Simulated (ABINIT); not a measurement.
# Quasiparticle gap of SnSe2 (P-3m1) in ABINIT

How does a plane-wave GW calculation on SnSe2 (P-3m1) run from the first input to the gap?

Main program and level: ABINIT 10.8.3; PBE and many-body steps on it, plane waves.

**Experimental background.**

- Gap 1.21 ± 0.04 eV: quasiparticle gap from STS band edges on large flat area; scanning tunneling spectroscopy, log dI/dV edge fit; 77.6 K; bulk crystal (n-type SnSe2 region of partially converted crystal) (“Lateral heterostructures formed by thermally converting n-type SnSe2 to p-type SnSe”, 2018, arxiv:1804.01202).

- Gap 1 eV: indirect gap from optical absorption (approximate); optical absorption; bulk crystal (quoted in “Lateral heterostructures formed by thermally converting n-type SnSe2 to p-type SnSe”, 2018, arxiv:1804.01202).

- Gap 1.207 eV: direct band-edge excitonic transition; piezoreflectance; 300 K; bulk crystal (CVT-grown single crystal) (“Temperature Dependent Excitonic Transition Energy and Enhanced Electron-Phonon Coupling in Layered Ternary SnS2-xSex Semiconductors with Fully Tunable Stoichiometry”, 2021, pmc:8069899).

Most raw output is cut from this account.

### 1. The starting structure

Symmetry: P-3m1, No. 164, trigonal system. Conventional cell: a = 3.811 Å, b = 3.811 Å, c = 6.136 Å, α = 90.00°, β = 90.00°, γ = 120.00°. Nearest to Sn lie 6 Se at 2.68 Å. Se has 3 Sn at 2.68 Å nearest. Farther neighbours and most contacts between anions are not listed.

The cell and positions come from the Crystallography Open Database and are kept as given unless a step says otherwise.

### 2. Ground state

This step: ABINIT 10.8.3; DFT, PBE with spin-orbit coupling, plane waves, norm-conserving pseudopotentials.

The ground-state density comes first.

File run.abi:

```
acell 3*1.0 Angstrom
rprim 
  3.810999999987 0.000000000003 0.000000000000
  -1.905499999996 3.300422813810 0.000000000000
  0.000000000000 0.000000000000 6.136000000000
ntypat 2
znucl 50 34
natom 3
typat 1 2 2
xred 
  0.000000000000 0.000000000000 0.000000000000
  0.333333333333 0.666666666667 0.249000000000
  0.666666666667 0.333333333333 0.751000000000
pp_dirpath "pseudos"
pseudos "Sn.upf, Se.upf"
ecut 48
nspinor 2
ngkpt 6 6 4
nshiftk 1
shiftk 0 0 0
kptopt 1
chksymbreak 0
nband 80
occopt 1
tolvrs 1e-10
nstep 60
prtwf 0
optforces 0
optstress 0
indata_prefix "in"
outdata_prefix "out"
tmpdata_prefix "tmp"
```

Command:

```bash
$ OMP_NUM_THREADS=1 mpirun -n 8 abinit run.abi > log
```

Elapsed: 5.7 min, on 8 MPI ranks of Intel Xeon 6975P-C (Granite Rapids), shared host; peak memory 1.5 GiB.

Numbers from this step:

* total energy: -24436.0478 eV
* gap: 0.7744 eV
* k of the valence top: 0, 0, 0
* k of the conduction bottom: 0.5, 0, 0.25
* least direct gap: 1.056 eV

The gap is indirect, with the least direct gap 0.28 eV higher.

### 3. Bands along the symmetry lines

Levels along a band path, at the cheap level, show where the edges lie and whether the meshes to come will hold them.

File run.abi:

```
acell 3*1.0 Angstrom
rprim 
  3.810999999987 0.000000000003 0.000000000000
  -1.905499999996 3.300422813810 0.000000000000
  0.000000000000 0.000000000000 6.136000000000
ntypat 2
znucl 50 34
natom 3
typat 1 2 2
xred 
  0.000000000000 0.000000000000 0.000000000000
  0.333333333333 0.666666666667 0.249000000000
  0.666666666667 0.333333333333 0.751000000000
pp_dirpath "pseudos"
pseudos "Sn.upf, Se.upf"
ecut 48
nspinor 2
iscf -2
irdden 1
kptopt 0
nkpt 39
kpt 
  0.00000000 0.00000000 0.00000000
  0.12500000 0.00000000 0.00000000
  0.25000000 0.00000000 0.00000000
  0.37500000 0.00000000 0.00000000
  0.50000000 0.00000000 0.00000000
  0.45833333 0.08333333 0.00000000
  0.41666666 0.16666666 0.00000000
  0.37500000 0.25000000 0.00000000
  0.33333333 0.33333333 0.00000000
  0.25000000 0.25000000 0.00000000
  0.16666666 0.16666666 0.00000000
  0.08333333 0.08333333 0.00000000
  0.00000000 0.00000000 0.00000000
  0.00000000 0.00000000 0.12500000
  0.00000000 0.00000000 0.25000000
  0.00000000 0.00000000 0.37500000
  0.00000000 0.00000000 0.50000000
  0.12500000 0.00000000 0.50000000
  0.25000000 0.00000000 0.50000000
  0.37500000 0.00000000 0.50000000
  0.50000000 0.00000000 0.50000000
  0.45833333 0.08333333 0.50000000
  0.41666666 0.16666666 0.50000000
  0.37500000 0.25000000 0.50000000
  0.33333333 0.33333333 0.50000000
  0.25000000 0.25000000 0.50000000
  0.16666666 0.16666666 0.50000000
  0.08333333 0.08333333 0.50000000
  0.00000000 0.00000000 0.50000000
  0.50000000 0.00000000 0.50000000
  0.50000000 0.00000000 0.37500000
  0.50000000 0.00000000 0.25000000
  0.50000000 0.00000000 0.12500000
  0.50000000 -0.00000000 0.00000000
  0.33333333 0.33333333 0.50000000
  0.33333333 0.33333333 0.37500000
  0.33333333 0.33333333 0.25000000
  0.33333333 0.33333333 0.12500000
  0.33333333 0.33333333 0.00000000
istwfk *1
nband 86
nbdbuf 6
tolwfr 1e-08
nstep 40
prtwf 0
prtvol 0
indata_prefix "in"
outdata_prefix "out"
tmpdata_prefix "tmp"
```

Elapsed: 3 min, on 8 MPI ranks; peak memory 1.7 GiB; 24 min of CPU time.

This step gave:

| Property | Result |
| --- | --- |
| gap | 0.7293 eV |
| k of the valence top | 0.125, 0, 0 |
| k of the conduction bottom | 0.5, 0, 0.375 |
| least direct gap | 1.056 eV |

The gap is 0.729 eV, −0.045 eV from the run before at this level.

Electronic bands along the path, in eV, zero at the top of the highest filled band:

| point | band 67 | band 68 | band 69 | band 70 | band 71 | band 72 | band 73 | band 74 |
| --- | --- | --- | --- | --- | --- | --- | --- | --- |
| Γ | -0.33 | -0.33 | -0.02 | -0.02 | 1.04 | 1.04 | 2.85 | 2.85 |
| halfway | -0.37 | -0.37 | -0.12 | -0.12 | 1.94 | 1.94 | 3.87 | 3.87 |
| M | -1.29 | -1.29 | -0.37 | -0.37 | 1.10 | 1.10 | 3.72 | 3.72 |
| halfway | -1.41 | -1.41 | -1.23 | -1.23 | 1.49 | 1.49 | 5.14 | 5.14 |
| K | -1.62 | -1.62 | -1.57 | -1.57 | 1.36 | 1.36 | 6.47 | 6.47 |
| halfway | -1.33 | -1.33 | -0.21 | -0.21 | 2.15 | 2.15 | 4.83 | 4.83 |
| Γ | -0.33 | -0.33 | -0.02 | -0.02 | 1.04 | 1.04 | 2.85 | 2.85 |
| halfway | -0.52 | -0.52 | -0.25 | -0.25 | 1.89 | 1.89 | 2.85 | 2.85 |
| A | -0.45 | -0.45 | -0.18 | -0.18 | 2.39 | 2.39 | 2.81 | 2.81 |
| halfway | -1.48 | -1.48 | -0.48 | -0.48 | 1.65 | 1.65 | 4.42 | 4.42 |
| L | -0.99 | -0.99 | -0.70 | -0.70 | 0.81 | 0.81 | 4.19 | 4.19 |
| halfway | -0.70 | -0.70 | -0.47 | -0.47 | 1.72 | 1.72 | 4.61 | 4.61 |
| H | -0.49 | -0.49 | -0.40 | -0.40 | 2.48 | 2.48 | 4.58 | 4.58 |
| halfway | -1.02 | -1.02 | -0.84 | -0.84 | 2.18 | 2.18 | 4.47 | 4.47 |
| A | -0.45 | -0.45 | -0.18 | -0.18 | 2.39 | 2.39 | 2.81 | 2.81 |
| jump to L | -0.99 | -0.99 | -0.70 | -0.70 | 0.81 | 0.81 | 4.19 | 4.19 |
| halfway | -0.93 | -0.93 | -0.53 | -0.53 | 0.76 | 0.76 | 3.93 | 3.93 |
| M | -1.29 | -1.29 | -0.37 | -0.37 | 1.10 | 1.10 | 3.72 | 3.72 |
| jump to H | -0.49 | -0.49 | -0.40 | -0.40 | 2.48 | 2.48 | 4.58 | 4.58 |
| halfway | -1.05 | -1.05 | -0.99 | -0.99 | 1.88 | 1.88 | 5.45 | 5.45 |
| K | -1.62 | -1.62 | -1.57 | -1.57 | 1.36 | 1.36 | 6.47 | 6.47 |

### 4. Empty states on the mesh, 3×3×2 mesh, 228 bands

The sums over transitions need many empty states on a uniform mesh; this step solves for them.

File run.abi:

```
acell 3*1.0 Angstrom
rprim 
  3.810999999987 0.000000000003 0.000000000000
  -1.905499999996 3.300422813810 0.000000000000
  0.000000000000 0.000000000000 6.136000000000
ntypat 2
znucl 50 34
natom 3
typat 1 2 2
xred 
  0.000000000000 0.000000000000 0.000000000000
  0.333333333333 0.666666666667 0.249000000000
  0.666666666667 0.333333333333 0.751000000000
pp_dirpath "pseudos"
pseudos "Sn.upf, Se.upf"
ecut 48
nspinor 2
ngkpt 3 3 2
nshiftk 1
shiftk 0 0 0
kptopt 1
chksymbreak 0
iscf -2
irdden 1
istwfk *1
nband 228
nbdbuf 20
tolwfr 1e-09
nstep 60
prtvol 0
indata_prefix "in"
outdata_prefix "out"
tmpdata_prefix "tmp"
```

Wall time 3 min (8 MPI ranks); peak memory 1.1 GiB.

This step gave:

```yaml
gap: 1.056 eV
k_of_the_valence_top: 0, 0, 0
k_of_the_conduction_bottom: 0, 0, 0
least_direct_gap: 1.056 eV
k_points_computed: 6
lowest_point_of_the_top_converged_band_above_the_valence_top: 46.14 eV
```

On this mesh the gap is 1.056 eV. The earlier step found 0.774 eV, so this mesh misses an edge.

### 5. Screening, 3×3×2 mesh, 208 bands, screening to 119.7 eV

The RPA dielectric matrix is built and inverted for each q.

This step: RPA screening on PBE with spin-orbit coupling, plane waves, norm-conserving pseudopotentials.

Edit run.abi of step 4 so:

```diff
@@ -22,10 +22,11 @@
 chksymbreak 0
-iscf -2
-irdden 1
 istwfk *1
-nband 228
-nbdbuf 20
-tolwfr 1e-09
-nstep 60
-prtvol 0
+occopt 1
+irdwfk 1
+optdriver 3
+nband 208
+ecuteps 4.4
+inclvkb 0
+awtr 1
+symchi 1
 indata_prefix "in"
```

Wall time 86 s (8 MPI ranks); peak memory 5.5 GiB; 11 min of CPU time.

This step gave:

- ε∞ with local fields, on this mesh, along the program's q direction: 23.58
- the same without local fields: 26.96
- plasma frequency: 35.36 eV
- plane waves in the screening matrix: 245

Local fields lower ε∞ by 13 %. On a Γ-centred mesh this coarse the value itself is usually too large, while a short band sum pulls it down.

### 6. Self-energy, 3×3×2 mesh, 208 bands, screening to 119.7 eV

The self-energy is evaluated for the states that the input lists, and the levels follow from it, in one-shot runs by the linearised quasiparticle equation.

This step: G0W0 on PBE with spin-orbit coupling, plane waves, norm-conserving pseudopotentials.

Edit run.abi of step 5 so:

```diff
@@ -25,8 +25,15 @@
 irdwfk 1
-optdriver 3
+optdriver 4
 nband 208
+gwcalctyp 0
+ecutsigx 48
+symsigma 0
+nkptgw 1
+kptgw 
+  0.0000000000 0.0000000000 0.0000000000
+bdgw 
+  67 74
 ecuteps 4.4
-inclvkb 0
-awtr 1
-symchi 1
+irdscr 1
+ppmodel 1
 indata_prefix "in"
```

It took 27 s on 8 MPI ranks; peak memory 3.5 GiB; 3.6 min of CPU time.

This step gave:

```yaml
g0w0_gap_on_the_points_computed: 1.599 eV
starting_gap_on_the_mesh: 1.056 eV
k_of_the_valence_top: 0, 0, 0
k_of_the_conduction_bottom: 0, 0, 0
z_at_the_valence_top: 0.794
z_at_the_conduction_bottom: 0.812
least_direct_g0w0_gap_on_the_computed_points: 1.599 eV
```

The gap on the mesh goes from 1.06 eV to 1.60 eV, a correction of +0.54 eV. The start differs from the 0.77 eV found before because the two sample other k points.

Limits: finite bands, cutoff and mesh; screening head approximate; coarse k mesh. v1 is the top filled band, c1 the lowest empty one. The levels before and after the correction (eV, zero at the valence-band top of each column):

|  | conduction bottom | valence top |
| --- | --- | --- |
| Kohn-Sham | 1.06 | 0.00 |
| G0W0 | 1.60 | 0.00 |

|  | level | energy (eV) |
| --- | --- | --- |
| Kohn-Sham | Γ v4-v3 | -0.315 |
| Kohn-Sham | Γ v2-v1 | 0.000 |
| Kohn-Sham | Γ c1-c2 | 1.056 |
| Kohn-Sham | Γ c3-c4 | 2.870 |
| G0W0 | Γ v4-v3 | -0.328 |
| G0W0 | Γ v2-v1 | 0.000 |
| G0W0 | Γ c1-c2 | 1.599 |
| G0W0 | Γ c3-c4 | 3.259 |

### 7. Where the time went

Times are wall times on 8 MPI ranks of Intel Xeon 6975P-C (Granite Rapids), shared host, good to a factor of about two.

| step | time | share | memory (GiB) |
| --- | --- | --- | --- |
| ground state | 5.7 min | 42 % | 1.5 |
| bands along the symmetry lines | 3 min | 22 % | 1.7 |
| empty states on the mesh | 3 min | 22 % | 1.1 |
| screening | 86 s | 11 % | 5.5 |
| self-energy | 27 s | 3 % | 3.5 |

### 8. Outcome

| Property | Result |
| --- | --- |
| PBE gap | 0.73 eV, indirect |
| G0W0 gap on the mesh | 1.60 eV |
| G0W0 gap over the zone (rigid shift) | 1.27 eV |
| GW settings | 3×3×2 mesh, 208 bands, screening to 119.7 eV, Godby-Needs plasmon pole |
| known limits | not at the basis limit; screening head approximate; coarse k mesh |

G0W0 moves the gap on the mesh from 1.06 eV to 1.60 eV (+0.54 eV), with Z of 0.79 and 0.81 at the edges. The mesh misses the band edges by 0.33 eV in all; a rigid shift gives 1.27 eV for the zone. Local fields lower the RPA ε∞ on this mesh from 26.96 to 23.58; a Γ-centred mesh this coarse tends to raise both, most where the direct gap is narrow, while a short band sum lowers them. Only 1 of the mesh's irreducible points was corrected, so a valley elsewhere could overtake. The dearest step here is «ground state». Against experiment, by G0W0@PBE: the gap of 1.27 eV lies +0.06 eV from the measured 1.21 ± 0.04 eV (electronic, 77.6 K, 2018); the gap of 1.27 eV lies +0.27 eV from the measured 1 eV (indirect, quoted 2018); the gap of 1.27 eV lies +0.06 eV from the measured 1.207 eV (exciton, 300 K, 2021). An exciton line or allowed optical edge lies below the quasiparticle gap by the binding energy; a forbidden edge can push the onset above it. The calculation has static nuclei and no excitons; a measured gap holds zero-point and thermal motion, which mostly lowers it. Bands and cutoff are finite, so the gap is not at the basis limit. The miss can reach some tenths of an eV and take either sign; the mesh is an error of its own. In the G0W0 run levels were corrected at 1 k point alone, so a gap called «on the mesh» is the least over those, and an edge elsewhere would be missed. A denser mesh or path gives a starting gap of 0.73 eV: the GW mesh misses a band edge, so its gaps are not the fundamental one. The 3×3×2 mesh is coarse for this cell, which bears on the long-range parts of exchange and screening. The long-wavelength limit of the screening leaves out the non-local commutator, which shifts ε∞.

[Paths, hosts, dates, memory and timing lines, banners, echoed tables and standing remarks are left out of the program output.]

[Logs are printed without paths, hosts, clocks, repeated set-up lines and the standing remarks that a program may print on its own settings, such as how far it seeks lower states.]

[Runs of the session that timed out or met a known fault of the program may be left out.]

[Hosts, paths, dates, database ids (printed as entryN), source tags and the programs' standing remarks are cut or masked in the printed files.]

[G0W0 gaps are taken among the corrected bands and points alone; a level outside them can change the order at an edge.]

[Where the unnamed code stands beside ABINIT at settings called matched, ABINIT's density can come from a denser mesh and the files from another edition; pairs whose starting gaps differed by over 0.03 eV were left out, so agreement reads better than it is.]
